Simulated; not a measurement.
# Au_Al in Al2O3 (R-3c), charge −1, part 2 of 2

How does the lattice of Al2O3 (R-3c) respond to Au_Al at charge −1, and which states lie at the filling edge? The model is a cell of 80 host atoms with 1 Al taken out and 1 Au put in.

Plane-wave PAW DFT, PBEsol; relaxation and single points of a defect supercell at fixed charge in a uniform background.

So far: Set-up; Relaxation, PBEsol.

## 3. Levels and charges at this geometry

Level of this step: plane-wave PAW DFT, PBEsol; single point of a charged defect supercell on the structure relaxed with PBEsol; PAW set soft_1.

Defect states can disperse in a cell of this size, so the energy is taken again at a 2×2×2 shifted mesh, on the relaxed structure. This run also reports how far each state near the gap is spread, and the spin density at the nuclei.

The sampling is now a 2×2×2 shifted mesh.

File qm1_M1.point/input.yaml:

```yaml
crystal:
  checkpoint: "../qm1_M1.relax.run"
  host: checkpoint
total_charge: -1
basis:
  ecutwfc: 420
  xc_grid: 2
hamiltonian:
  xc: pbesol
  pseudopotentials: { kind: paw, paw: { folder: soft_1 }, xc_functional: pbe }
kpoints:
  mp_grid: { grid: [2, 2, 2], shift: [0.5, 0.5, 0.5] }
magnetization:
  spin_polarized: true
  initial_magnetization: 1
  spin_locking: { lock_magnetization: hard }
scf:
  occupations: { method: fermi_dirac, width: 0.01 }
  max_iter: 60
output:
  forces: true
  eigenvalues: true
  charged_corrections:
    epsilon: [3.29, 3.29, 3.26]
    static_epsilon: [9.66, 9.66, 11.75]
    defect_position: [0.426023, 0.426023, 0.426023]
  eigenstates: { localisation: true }
  populations: true
  efg: {}
checkpoint:
  read: "../qm1_M1.relax.run"
  write: "../qm1_M1.point.run"
  compress: false
  write_wavefunctions: false
  write_every: 100000
```

The run is started by

```sh
$ dft run input.yaml --threads 4 --pin off --max-ram 7536MiB --backend cpu --events-out ev --progress --plain --runs-dir out
```

Numbers of over 12 decimals in the logs are rounded to 6 here.

What it wrote:

```text
[...]
crystal.checkpoint: the structure is that of <dir>, a `relax` run, at its step 10: its result, under pbesol at a charge of -1 e; 80 atoms read, 0 with a starting moment; crystal.structure_sha256 for this input is
Au: output.efg is read without spin–orbit coupling, which moves field gradients at and beside such atoms by some per cent and up to a factor of two; PAW files take it under magnetization.noncollinear and magnetization.spin_orbit
[...]
Crystal: 80 atoms, lattice volume = 684.717 Å³
Basis set: ecut = 420 eV, 13355 PW (Γ), exchange–correlation on 144×144×144 points (8 copies of the dense FFT grid, shifted against one another)
Bands: 281, of which v1, the nominal top of the filled ones, is band 201 counted from 1 (200 counted from 0)
Symmetry: 1 space group operations
[...]
k-points: 4 of 8 (time reversal used)
[...]
Starting moments: Σ|m| = 1 μB on 80 of 80 sites; this step starts from the density that it was given
[...]
SCF iter   7: F=-56294.548236 eV  HF=-56294.548236 eV  |F-HF|=4.43e-9  |Δ(HF+E_count)|=   3.72e-8  Δρ=7.53e-7 (↑6.61e-7 ↓7.53e-7)  dr2=1.09e-8  dr2_m=5.35e-10  M=1.000 μB ∫|m|=1.070 μB  ethr=2.49e-11  ⟨swp⟩=7.8  Hψ=10174  notcnv=0
SCF 1 converged in 7 iterations: F = -56294.548236 eV  dr2 = 1.09e-8
[...]
SCF converged after 7 iterations
Stability checked in part: among states of this total moment the steps that led to this state did not find it unstable. No probe was made; neither looks for a lower state of another moment (fixed_total_moment; see scf.lower_state_search)
Magnetization: 1.0000 μB (201.0000 up, 200.0000 down)
Absolute magnetization: 1.0701 μB (∫|ρ↑−ρ↓|, with the PAW one-centre terms)
[...]
Per-site moments (μB) at R_I (Å): [(-0.00046531, 0.781193), (0.421393, 0.840063), (2.2700494364283223e-5, 0.766249), [... 77 left out ...]
Free energy (F): -56294.548236 eV
[...]
Internal energy: -56294.548235 eV  (E = F + TS)
E sigma→0 (E₀):  -56294.548235 eV
Entropy (-TS):   -0.000001 eV (-0.000 meV/atom)
Fermi energy:    10.503363 (↑ 12.071275, ↓ 10.503363) eV
[...]
--- Forces (eV/Å), atoms counted from 1 ---
  atom   1  Al    -0.00035660     0.00285176     0.00273304
  atom   2  Au     0.00280694     0.00809551    -0.00668423
  [... 15 atoms left out ...]
  atom  18  O     -0.00361538     0.00860627     0.01634533
  [... 1 atom left out ...]
  atom  20  O     -0.02578302    -0.01875986    -0.00530052
  [... 4 atoms left out ...]
  atom  25  O     -0.00327548    -0.00425471    -0.00586745
  atom  26  O     -0.00455846     0.01645708    -0.00327266
  [... 20 atoms left out ...]
  atom  47  O     -0.00285735     0.00232927     0.00029389
  [... 1 atom left out ...]
  atom  49  O      0.00031385    -0.00457823     0.00096021
  [... 3 atoms left out ...]
  atom  53  Al     0.00395011     0.00486114     0.00951404
  [... 9 atoms left out ...]
  atom  63  Al    -0.00077535    -0.00459443    -0.00509219
  [... 17 atoms left out ...]
  max |Σ_I F_I| component: 2.83e-5 eV/Å
--- PAW observables at the nuclei: V_zz in 10²¹ V/m², potentials from the cell's mean, atoms counted from 1 ---
  atom   1  Al V_zz =    +0.755840   η = 0.6036   by run symmetry: allowed
            electrostatic potential = -1232.041419 V   contact ρ = 10081.540913 e/Å³   contact ρ_s (e/Å³): all electrons -0.022309, valence -0.022600
  atom   2  Au V_zz =   +41.720290   η = 0.2153   by run symmetry: allowed
[...]
atom  18  O  V_zz =    -4.159423   η = 0.6928   by run symmetry: allowed
[...]
atom  20  O  V_zz =    -3.591782   η = 0.3065   by run symmetry: allowed
[...]
atom  25  O  V_zz =    -3.513086   η = 0.9315   by run symmetry: allowed
[...]
atom  26  O  V_zz =    -3.101962   η = 0.7320   by run symmetry: allowed
[...]
atom  47  O  V_zz =    -3.969814   η = 0.7374   by run symmetry: allowed
[...]
atom  49  O  V_zz =    +5.137788   η = 0.7777   by run symmetry: allowed
[...]
atom  53  Al V_zz =    -0.732156   η = 0.6221   by run symmetry: allowed
[...]
atom  63  Al V_zz =    -0.818543   η = 0.4830   by run symmetry: allowed
[...]
F Makov-Payne    = n/a  (the rows are of the electrons' constant alone; dft place-levels tells what screens the charge)
[...]
--- Band table (eV; the first three rows and the last of 8) ---
[...]
[... further k-points left out ...]
--- Löwdin populations: 80 sites ---
  site symbol       q [e]    m [muB]
     0     Al      1.7971    -0.0026
     1     Au     17.8756     0.4749
  [... 15 atoms left out ...]
    17      O      6.8101     0.0285
  [... 1 atom left out ...]
    19      O      6.8031     0.0650
  [... 4 atoms left out ...]
    24      O      6.7604     0.1418
    25      O      6.8105     0.0487
  [... 20 atoms left out ...]
    46      O      6.8061     0.0384
  [... 1 atom left out ...]
    48      O      6.7525     0.1647
  [... 3 atoms left out ...]
    52     Al      1.7778    -0.0021
  [... 9 atoms left out ...]
    62     Al      1.7813    -0.0016
  [... 17 atoms left out ...]
  spilling = 0.007866 (of n_electrons = 401.000000)
```

The job ended after 2.4 min (4 threads of Arm Neoverse V1, shared host; peak memory 4.1 GiB).

Under PBEsol at a 2×2×2 shifted mesh the largest force component on this structure is 0.03 eV/Å.

From eigenstates.tsv, first k-point; energies on the run's zero. The participation number counts the atoms that a state is spread over, of 80; bands count from 0.

| spin | band | energy (eV) | occupation | participation | largest share on | share |
| --- | --- | --- | --- | --- | --- | --- |
| down | 194 | 7.840 | 1.00 | 35.4 | O18 | 0.08 |
| down | 195 | 7.929 | 1.00 | 23.6 | O47 | 0.09 |
| down | 196 | 8.258 | 1.00 | 4.7 | Au2 | 0.43 |
| down | 197 | 8.373 | 1.00 | 3.5 | Au2 | 0.51 |
| down | 198 | 8.698 | 1.00 | 3.7 | Au2 | 0.50 |
| down | 199 | 10.380 | 1.00 | 3.7 | Au2 | 0.47 |
| down | 200 | 10.653 | 0.00 | 3.7 | Au2 | 0.48 |
| down | 201 | 13.995 | 0.00 | 45.3 | Au2 | 0.09 |
| down | 202 | 15.228 | 0.00 | 19.9 | Au2 | 0.18 |
| down | 203 | 15.921 | 0.00 | 56.2 | Au2 | 0.08 |
| down | 204 | 16.710 | 0.00 | 63.1 | Al12 | 0.03 |
| up | 195 | 7.883 | 1.00 | 26.1 | Au2 | 0.08 |
| up | 196 | 8.142 | 1.00 | 6.1 | Au2 | 0.37 |
| up | 197 | 8.203 | 1.00 | 3.9 | Au2 | 0.48 |
| up | 198 | 8.546 | 1.00 | 4.1 | Au2 | 0.47 |
| up | 199 | 10.063 | 1.00 | 4.2 | Au2 | 0.44 |
| up | 200 | 10.199 | 1.00 | 3.9 | Au2 | 0.46 |
| up | 201 | 13.936 | 0.00 | 36.5 | Au2 | 0.12 |
| up | 202 | 15.133 | 0.00 | 19.7 | Au2 | 0.19 |
| up | 203 | 15.889 | 0.00 | 62.9 | Au2 | 0.06 |
| up | 204 | 16.703 | 0.00 | 62.9 | Al12 | 0.03 |
| up | 205 | 16.860 | 0.00 | 56.0 | O29 | 0.04 |

Under PBEsol at the first k-point of a 2×2×2 shifted mesh, the highest filled state is spin down, spread over 4 of 80 atoms, and the lowest empty one, 0.27 eV above it, is spin down, spread over 4 of 80 atoms.

Löwdin populations of the atoms near the centre, and their excess over far atoms of the same element, which can also hold differences between inequivalent host sites (the log counts sites from 0):

| atom | distance from the centre (Å) | electrons | excess |
| --- | --- | --- | --- |
| Au2 | 0.28 | 17.876 | - |
| O25 | 2.07 | 6.760 | -0.018 |
| O49 | 2.11 | 6.752 | -0.026 |
| O47 | 2.18 | 6.806 | 0.027 |
| O26 | 2.20 | 6.810 | 0.032 |
| O18 | 2.20 | 6.810 | 0.031 |
| O20 | 2.20 | 6.803 | 0.024 |
| Al1 | 2.57 | 1.797 | 0.045 |

The largest moments in the atoms' spheres: Au2 0.42, O49 0.13, O25 0.12, O20 0.05, O26 0.04, O47 0.03 μB.

Contact couplings A = (2/3) μ0 ge μB gN μN ρs / (2S h), for each element's most abundant magnetic isotope:

```
atom  isotope  distance from the centre (Å)  contact spin density (e/Å³)  A (MHz)
 Au2    197Au                          0.28                        -7.34    -84.6
 O25      17O                          2.07                        0.655    -58.9
 O49      17O                          2.11                        0.467    -41.9
 O20      17O                          2.20                        0.143    -12.8
 O47      17O                          2.18                        0.118    -10.6
 O26      17O                          2.20                       0.0969     -8.7
 O80      17O                          4.21                       0.0694     -6.2
 O18      17O                          2.20                       0.0683     -6.1
Al33     27Al                          2.82                      -0.0317     -5.5
Al41     27Al                          3.28                      -0.0246     -4.3
```

From the caveats of place-levels on the PBEsol run of this state at a 2×2×2 shifted mesh, each cut to its opening words:

- charge −1 (1 μB): it parts from the run at its places by a charge that spreads by about 1.4 Å along one vector (1.4 Å or more is wide), by its potential at epsilon [3.29, 3.29, [...]
- charge −1 (1 μB): its alignment with the host at atomic sites is doubtful: the mean over the far sites moves by -0.0738 eV from their farther parts to their nearer, more than [...]
- charge −1 (1 μB): its displacements don't fall off away from the defect: farther atoms stand 0.014 Å off the host's places

## 4. Outcome

```json
{
 "charge": "−1",
 "total moment": "1.00 μB, locked in the input",
 "energy gained in the first finished relaxation of this state as set up": "8.14 eV, from the randomly displaced start",
 "largest displacement from the ideal sites": "0.36 Å",
 "neighbours of Au2": "O 2.04, O 2.08, O 2.09, O 2.25, O 2.39, O 2.41 Å",
 "correction by place-levels, image charge and alignment (PBEsol)": "-0.12 eV",
 "move of Au2 off its site": "0.28 Å",
 "highest filled state at the first k-point": "spin down, spread over 4 of 80 atoms",
 "lowest empty state at the first k-point": "0.27 eV above it, spin down, spread over 4 of 80 atoms",
 "largest moment in an atom's sphere": "0.42 μB on Au2",
 "largest contact hyperfine coupling": "-85 MHz (197Au, Au2)"
}
```

At charge −1 the cell relaxes by 8.14 eV from its start (a figure that depends in part on that start) in its first finished relaxation; after the last one (PBEsol) atoms stand up to 0.36 Å from the ideal sites; at the first k-point the highest filled state is spread over 4 of 80 atoms and the lowest empty one lies 0.27 eV above it. place-levels (PBEsol) holds charge −1 at 1 μB, and puts (0/−1) at 2.83 eV and (−1/−2) at 3.23 eV above the valence top, with a gap of 6.04 eV. The energy fell by 8.141 eV from the randomly displaced start; against the sites as typed, O20 ends farthest off, by 0.36 Å, once the mean shift is taken out. Against a neutral run at the same places, place-levels reads the difference in charge as wide (1.37 Å where it is widest against the cell, wide from 1.36 Å); the carrier so read can be that of either run. Limits: PBEsol makes the gap too small and tends to spread out bound carriers; spin–orbit coupling, which can matter with heavy atoms, is left out.

[Logs are printed without paths, hosts, clocks, repeated set-up lines and the standing remarks that a program may print on its own settings, such as how far it seeks lower states.]

[Hosts, paths, dates, database ids (printed as entryN), source tags and the programs' standing remarks are cut or masked in the printed files.]

[A defect's name tells the site on which it was built; relaxed atoms can leave that site.]

[For some hosts the program warned that the k-mesh of the response run may be too coarse for force constants and the static dielectric constant; such warnings are not shown here.]
